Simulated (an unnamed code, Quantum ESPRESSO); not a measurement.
# Polarisability and absorbance of two-dimensional ZrSeS (model structure), part 2 of 4

Wanted: the polarisability per area and the absorbance of a ZrSeS (model structure) sheet. The structure is a model built here, which may or may not match a known phase. The cell is first relaxed with the unnamed code.

Quantum ESPRESSO 7.5; DFT, PBE, plane waves with norm-conserving potentials (PseudoDojo), scalar-relativistic, independent-particle optical response without local fields and without the non-local commutator.

So far: The structure; Relaxation.

### Step 3. Ground state

The self-consistent density comes first; it also tells whether there is a gap, which decides the occupations and the need for a Drude term.

This step: DFT, PBE, plane waves with norm-conserving potentials (PseudoDojo), scalar-relativistic, ground state (Quantum ESPRESSO 7.5).

The cell differs from the one that the last finished run ended in (c 29.845 → 18.920 Å).

File scf.in:

```
&control
  calculation = 'scf'
  prefix = 'x'
  outdir = './tmp'
  pseudo_dir = './'
  verbosity = 'high'
/
&system
  ibrav = 0
  nat = 3
  ntyp = 3
  ecutwfc = 70
  occupations = 'smearing'
  smearing = 'fd'
  degauss = 0.003675
  nbnd = 21
/
&electrons
  conv_thr = 1e-09
  electron_maxstep = 100
/
ATOMIC_SPECIES
  Zr 1.0 Zr.upf
  Se 1.0 Se.upf
  S 1.0 S.upf
CELL_PARAMETERS angstrom
  3.743865944500 0.000000003030 0.000000000000
  -1.871932974874 3.242283014785 0.000000000000
  0.000000000000 0.000000000000 18.920309110000
ATOMIC_POSITIONS crystal
  Zr 0.000000000000 0.000000000000 0.493372684100
  Se 0.666666666667 0.333333333333 0.579887842900
  S 0.333333333333 0.666666666667 0.420112157100
K_POINTS automatic
  7 7 1 0 0 0
```

Launch:

```console
$ mpirun -n 4 pw.x -nk 4 -in scf.in
```

The program printed:

```text
for quantum simulation of materials; please cite

     using ibrav=0 with symmetry is DISCOURAGED, use correct ibrav instead

     G-vector sticks info
     --------------------
     sticks:   dense  smooth     PW     G-vecs:    dense   smooth      PW
     Sum         955     955    271               122525   122525   18347

     Using Slab Decomposition

     bravais-lattice index     =            0
     lattice parameter (alat)  =       7.0749  a.u.
     unit-cell volume          =    1549.8727 (a.u.)^3
     number of atoms/cell      =            3
     number of atomic types    =            3
     number of electrons       =        34.00
     number of Kohn-Sham states=           21
     kinetic-energy cutoff     =      70.0000  Ry
     charge density cutoff     =     280.0000  Ry
     scf convergence threshold =      1.0E-09
     mixing beta               =       0.7000
     number of iterations used =            8  plain     mixing
     Exchange-correlation= PBE
                           (   1   4   3   4   0   0   0)

     celldm(1)=   7.074881  celldm(2)=   0.000000  celldm(3)=   0.000000
     celldm(4)=   0.000000  celldm(5)=   0.000000  celldm(6)=   0.000000

     crystal axes: (cart. coord. in units of alat)
               a(1) = (   1.000000   0.000000   0.000000 )
               a(2) = (  -0.500000   0.866025   0.000000 )
               a(3) = (   0.000000   0.000000   5.053682 )

     reciprocal axes: (cart. coord. in units 2 pi/alat)
               b(1) = (  1.000000  0.577350 -0.000000 )
               b(2) = ( -0.000000  1.154701  0.000000 )
               b(3) = (  0.000000 -0.000000  0.197876 )

     ./Zr.upf
     Pseudo is Norm-conserving + core correction, Zval = 12.0
     Generated using ONCVPSP code by D. R. Hamann
     Using radial grid of 1622 points,  6 beta functions with:
                l(1) =   0
                l(2) =   0
                l(3) =   1
                l(4) =   1
                l(5) =   2
                l(6) =   2

     ./Se.upf
     Pseudo is Norm-conserving + core correction, Zval = 16.0
     Generated using ONCVPSP code by D. R. Hamann
     Using radial grid of 1214 points,  6 beta functions with:
                l(1) =   0
                l(2) =   0
                l(3) =   1
                l(4) =   1
                l(5) =   2
                l(6) =   2

     ./S.upf
     Pseudo is Norm-conserving + core correction, Zval =  6.0
     Generated using ONCVPSP code by D. R. Hamann
     Using radial grid of 1146 points,  6 beta functions with:
                l(1) =   0
                l(2) =   0
                l(3) =   1
                l(4) =   1
                l(5) =   2
                l(6) =   2

     atomic species   valence    mass     pseudopotential
     Zr               12.00     1.00000     Zr( 1.00)
     Se               16.00     1.00000     Se( 1.00)
     S                 6.00     1.00000     S ( 1.00)

      6 Sym. Ops. (no inversion) found

                                    s                        frac. trans.

     [... symmetry matrices left out ...]
   Cartesian axes

     site n.     atom                  positions (alat units)
         1        Zr     tau(   1) = (   0.0000000   0.0000000   2.4933488  )
         2        Se     tau(   2) = (   0.5000000   0.2886751   2.9305689  )
         3        S      tau(   3) = (  -0.0000000   0.5773503   2.1231134  )

   Crystallographic axes

     site n.     atom                  positions (cryst. coord.)
         1        Zr     tau(   1) = (  0.0000000  0.0000000  0.4933727  )
         2        Se     tau(   2) = (  0.6666667  0.3333333  0.5798878  )
         3        S      tau(   3) = (  0.3333333  0.6666667  0.4201122  )

     number of k points=     8  Fermi-Dirac smearing, width (Ry)=  0.0037
                       cart. coord. in units 2pi/alat
        k(    1) = (   0.0000000   0.0000000   0.0000000), wk =   0.0408163
        k(    2) = (  -0.0000000   0.1649572   0.0000000), wk =   0.2448980
        k(    3) = (  -0.0000000   0.3299144   0.0000000), wk =   0.2448980
        k(    4) = (  -0.0000000   0.4948717   0.0000000), wk =   0.2448980
        k(    5) = (   0.1428571   0.2474358   0.0000000), wk =   0.2448980
        k(    6) = (   0.1428571   0.4123930   0.0000000), wk =   0.4897959
        k(    7) = (   0.1428571   0.5773503   0.0000000), wk =   0.2448980
        k(    8) = (   0.2857143   0.4948717   0.0000000), wk =   0.2448980

                       cryst. coord.
        k(    1) = (   0.0000000   0.0000000   0.0000000), wk =   0.0408163
        k(    2) = (   0.0000000   0.1428571   0.0000000), wk =   0.2448980
        k(    3) = (   0.0000000   0.2857143   0.0000000), wk =   0.2448980
        k(    4) = (   0.0000000   0.4285714   0.0000000), wk =   0.2448980
        k(    5) = (   0.1428571   0.1428571   0.0000000), wk =   0.2448980
        k(    6) = (   0.1428571   0.2857143   0.0000000), wk =   0.4897959
        k(    7) = (   0.1428571   0.4285714   0.0000000), wk =   0.2448980
        k(    8) = (   0.2857143   0.2857143   0.0000000), wk =   0.2448980

     Dense  grid:   122525 G-vectors     FFT dimensions: (  40,  40, 192)

     Initial potential from superposition of free atoms

     starting charge      33.9975, renormalised to      34.0000

     negative rho (up, down):  3.058E-05 0.000E+00
     Starting wfcs are   23 randomized atomic wfcs

     Self-consistent Calculation

     iteration #  1     ecut=    70.00 Ry     beta= 0.70
     Davidson diagonalization with overlap

------------------
     ethr =  1.00E-02,  avg # of iterations =  3.1

     Threshold (ethr) on eigenvalues was too large:
     Diagonalizing with lowered threshold

     Davidson diagonalization with overlap

------------------
     ethr =  5.08E-04,  avg # of iterations =  2.0

     negative rho (up, down):  1.031E-06 0.000E+00

     total energy              =    -366.03648840 Ry
     estimated scf accuracy    <       0.17293389 Ry

     iteration #  2     ecut=    70.00 Ry     beta= 0.70
     Davidson diagonalization with overlap

------------------
     ethr =  5.09E-04,  avg # of iterations =  4.1

     negative rho (up, down):  4.444E-07 0.000E+00

     total energy              =    -366.00943506 Ry
     estimated scf accuracy    <       0.35484380 Ry

     iteration #  3     ecut=    70.00 Ry     beta= 0.70
     Davidson diagonalization with overlap

------------------
     ethr =  5.09E-04,  avg # of iterations =  3.0

     negative rho (up, down):  7.081E-08 0.000E+00

     total energy              =    -366.09342825 Ry
     estimated scf accuracy    <       0.06327567 Ry

     iteration #  4     ecut=    70.00 Ry     beta= 0.70
     Davidson diagonalization with overlap

------------------
     ethr =  1.86E-04,  avg # of iterations =  2.0

     negative rho (up, down):  1.562E-08 0.000E+00

     total energy              =    -366.10004581 Ry
     estimated scf accuracy    <       0.00813102 Ry

     iteration #  5     ecut=    70.00 Ry     beta= 0.70
     Davidson diagonalization with overlap

------------------
     ethr =  2.39E-05,  avg # of iterations =  3.6

     total energy              =    -366.10130791 Ry
     estimated scf accuracy    <       0.00630396 Ry

     iteration #  6     ecut=    70.00 Ry     beta= 0.70
     Davidson diagonalization with overlap

------------------
     ethr =  1.85E-05,  avg # of iterations =  2.2

     total energy              =    -366.10208998 Ry
     estimated scf accuracy    <       0.00005869 Ry

     iteration #  7     ecut=    70.00 Ry     beta= 0.70
     Davidson diagonalization with overlap

------------------
     ethr =  1.73E-07,  avg # of iterations =  5.0

     total energy              =    -366.10213827 Ry
     estimated scf accuracy    <       0.00002605 Ry

     iteration #  8     ecut=    70.00 Ry     beta= 0.70
     Davidson diagonalization with overlap

------------------
     ethr =  7.66E-08,  avg # of iterations =  2.0

     total energy              =    -366.10214069 Ry
     estimated scf accuracy    <       0.00000087 Ry

     iteration #  9     ecut=    70.00 Ry     beta= 0.70
     Davidson diagonalization with overlap

------------------
     ethr =  2.57E-09,  avg # of iterations =  5.0

     total energy              =    -366.10214105 Ry
     estimated scf accuracy    <       0.00000027 Ry

     iteration # 10     ecut=    70.00 Ry     beta= 0.70
     Davidson diagonalization with overlap

------------------
     ethr =  7.80E-10,  avg # of iterations =  2.1

     total energy              =    -366.10214108 Ry
     estimated scf accuracy    <          6.5E-09 Ry

     iteration # 11     ecut=    70.00 Ry     beta= 0.70
     Davidson diagonalization with overlap

------------------
     ethr =  1.92E-11,  avg # of iterations =  5.0

     total energy              =    -366.10214108 Ry
     estimated scf accuracy    <          1.5E-09 Ry

     iteration # 12     ecut=    70.00 Ry     beta= 0.70
     Davidson diagonalization with overlap

------------------
     ethr =  4.36E-12,  avg # of iterations =  1.8

     End of self-consistent calculation

          k = 0.0000 0.0000 0.0000 ( 15407 PWs)   bands (ev):

   -50.7515 -48.0349 -48.0349 -48.0214 -48.0214 -48.0127 -28.7944 -28.6733
   -28.6733 -14.2053 -13.2040  -5.4069  -4.2619  -4.2619  -2.5183  -1.4183
    -1.4183  -0.1637  -0.1637   0.6454   3.3059

     occupation numbers
     1.0000   1.0000   1.0000   1.0000   1.0000   1.0000   1.0000   1.0000
     1.0000   1.0000   1.0000   1.0000   1.0000   1.0000   1.0000   0.9992
     0.9992   0.0000   0.0000   0.0000   0.0000

          k =-0.0000 0.1650 0.0000 ( 15377 PWs)   bands (ev):

   -50.7490 -48.0350 -48.0347 -48.0210 -48.0208 -48.0123 -28.7856 -28.7133
   -28.6819 -14.0237 -13.2119  -5.1728  -4.6128  -4.1690  -2.6742  -2.1369
    -1.9238  -0.1193   0.4380   0.9695   2.5707

     occupation numbers
     1.0000   1.0000   1.0000   1.0000   1.0000   1.0000   1.0000   1.0000
     1.0000   1.0000   1.0000   1.0000   1.0000   1.0000   1.0000   1.0000
     1.0000   0.0000   0.0000   0.0000   0.0000

          k =-0.0000 0.3299 0.0000 ( 15350 PWs)   bands (ev):

   -50.7434 -48.0348 -48.0343 -48.0211 -48.0210 -48.0119 -28.8031 -28.7644
   -28.7012 -13.6133 -13.2004  -5.1293  -4.6133  -4.0498  -4.0188  -2.3774
    -2.2729  -0.4301   1.0785   1.3540   2.7953

     occupation numbers
     1.0000   1.0000   1.0000   1.0000   1.0000   1.0000   1.0000   1.0000
     1.0000   1.0000   1.0000   1.0000   1.0000   1.0000   1.0000   1.0000
     1.0000   0.0000   0.0000   0.0000   0.0000

     [... further k points left out ...]

     the Fermi energy is    -1.0610 ev

!    total energy              =    -366.10214108 Ry
     estimated scf accuracy    <          2.1E-10 Ry
     smearing contrib. (-TS)   =      -0.00000413 Ry
     internal energy E=F+TS    =    -366.10213696 Ry

     The total energy is F=E-TS. E is the sum of the following terms:
     one-electron contribution =   -1350.93697432 Ry
     hartree contribution      =     672.40969680 Ry
     xc contribution           =     -74.78564725 Ry
     ewald contribution        =     387.21078781 Ry

     convergence has been achieved in  12 iterations

     XML data file, charge density, pseudopotentials, collected wavefunctions

=------------------------------------------------------------------------------=
   JOB DONE.
=------------------------------------------------------------------------------=
```

Read-outs, printed or worked out from the files:

- total energy: -366.1 Ry
- gap on the k-mesh: 0.7702 eV
- direct gap on the mesh: 1.255 eV

There is a gap, 0.77 eV on this mesh (points off the mesh can give less), so no carriers' term is needed.

(Continued in part 3 of 4.)

[Machine, clock, banner and «Message from routine» lines are left out of the logs.]

[Logs are printed without paths, hosts, clocks, repeated set-up lines and the standing remarks that a program may print on its own settings, such as how far it seeks lower states.]

[Hosts, paths, dates, database ids (printed as entryN), source tags and the programs' standing remarks are cut or masked in the printed files.]
